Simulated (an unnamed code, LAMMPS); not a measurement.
**What do other settings change for Mg2+ TFSI- in diglyme and a fluorinated ether (TTE) at 300 K (126 atoms)?**

Density of this cell: 1.67 g/cm³. The cell holds 126 atoms: 30 C, 15 O, 30 H, 44 F, 2 N, 4 S and 1 Mg. Its edges and angles: a = 11.783 Å, b = 11.783 Å, c = 11.783 Å, α = 90.0°, β = 90.0°, γ = 90.0°. 1 diglyme, 4 a fluorinated ether (TTE), 1 Mg2+, 2 TFSI- placed at random, at 1.67 g/cm³; overlaps pushed apart, then 10 ps at 550 K with divalent ions of Li, Roberts, Chakravorty and Merz (J. Chem. Theory Comput. 9, 2733 (2013)); MMFF94 bonds, angles, torsions, charges and radii (Halgren, J. Comput. Chem. 17, 490 (1996)) in harmonic and 12-6 forms; charges of ions scaled by 0.8. Snapshot after 30 ps at 300 K and fixed volume.

Geometry: as built.

Reference run: Kohn-Sham DFT, PBE+D4, PAW (set soft_2), plane waves (unnamed code), cutoff 420 eV, Γ point, gaussian smearing of 0.05 eV.

- r.m.s. force component: 0.9664 eV/Å
- pressure: 2.698 GPa
- gap (highest filled to lowest empty level): 4.847 eV
- SCF cycles: 11
- time: 30 s on 4 threads of Arm Neoverse V2, shared host

**Question.** The same geometry is run again with each of these changes. How far do the results move, and how long does each run take?
- cutoff 250 eV
- functional HSE06+D4
- k-mesh 2×2×2
- rPW86 exchange with PBE correlation+rVV10
- repeat of the reference

Differences are against the plane-wave reference (Kohn-Sham DFT, PBE+D4, PAW (set soft_2), plane waves), whose r.m.s. force component is 0.966 eV/Å. Energies are set beside the reference only for runs with its functional, potentials and electron count. The program adds a Pulay correction for the finite basis to its stress, so pressure follows the cutoff otherwise than in a code without one. Times are for 4 threads of Arm Neoverse V2, shared host. The reference's time includes ELF and grids, which some other runs skip.

```tsv
run	Δ force, r.m.s. (meV/Å)	share of r.m.s. force (%)	Δ energy (meV/atom)	Δ pressure (GPa)	Δ gap (eV)	cycles	time	host memory (GiB)
reference	-	-	-	-	-	11	30 s	2.2
cutoff 250 eV	354	36.6	1391	2.12	-0.0684	10	14 s	1.3
functional HSE06+D4	432	44.7	-	-3.83	1.77	18	6.3 min	5.3
k-mesh 2×2×2	0.431	0.0446	-0.135	-0.0011	-0.0062	11	4.3 min	5.9
rPW86 exchange with PBE correlation+rVV10	214	22.1	-	1.03	-0.0035	11	37 s	2.8
repeat of the reference	0	0	0	0	0	11	27 s	2.2
```

Among the changes of functional, dispersion, potentials or spin set against this reference, functional HSE06+D4 moves the forces most, by 432 meV/Å r.m.s. (45 %). Among numerical settings the force difference runs from 0.43 meV/Å (k-mesh 2×2×2) to 354 meV/Å (cutoff 250 eV). The gap changes by +1.77 eV with HSE06 (besides, the parameters of the dispersion term change with the functional). 

[Logs are printed without paths, hosts, clocks, repeated set-up lines and the standing remarks that a program may print on its own settings, such as how far it seeks lower states.]

[Hosts, paths, dates, database ids (printed as entryN), source tags and the programs' standing remarks are cut or masked in the printed files.]

[The MMFF94 radii named for the starting cell were scaled by 0.96; in molecules described by MMFF94, hydrogen bound to N, O or S took a small fixed 12-6 site in their place.]
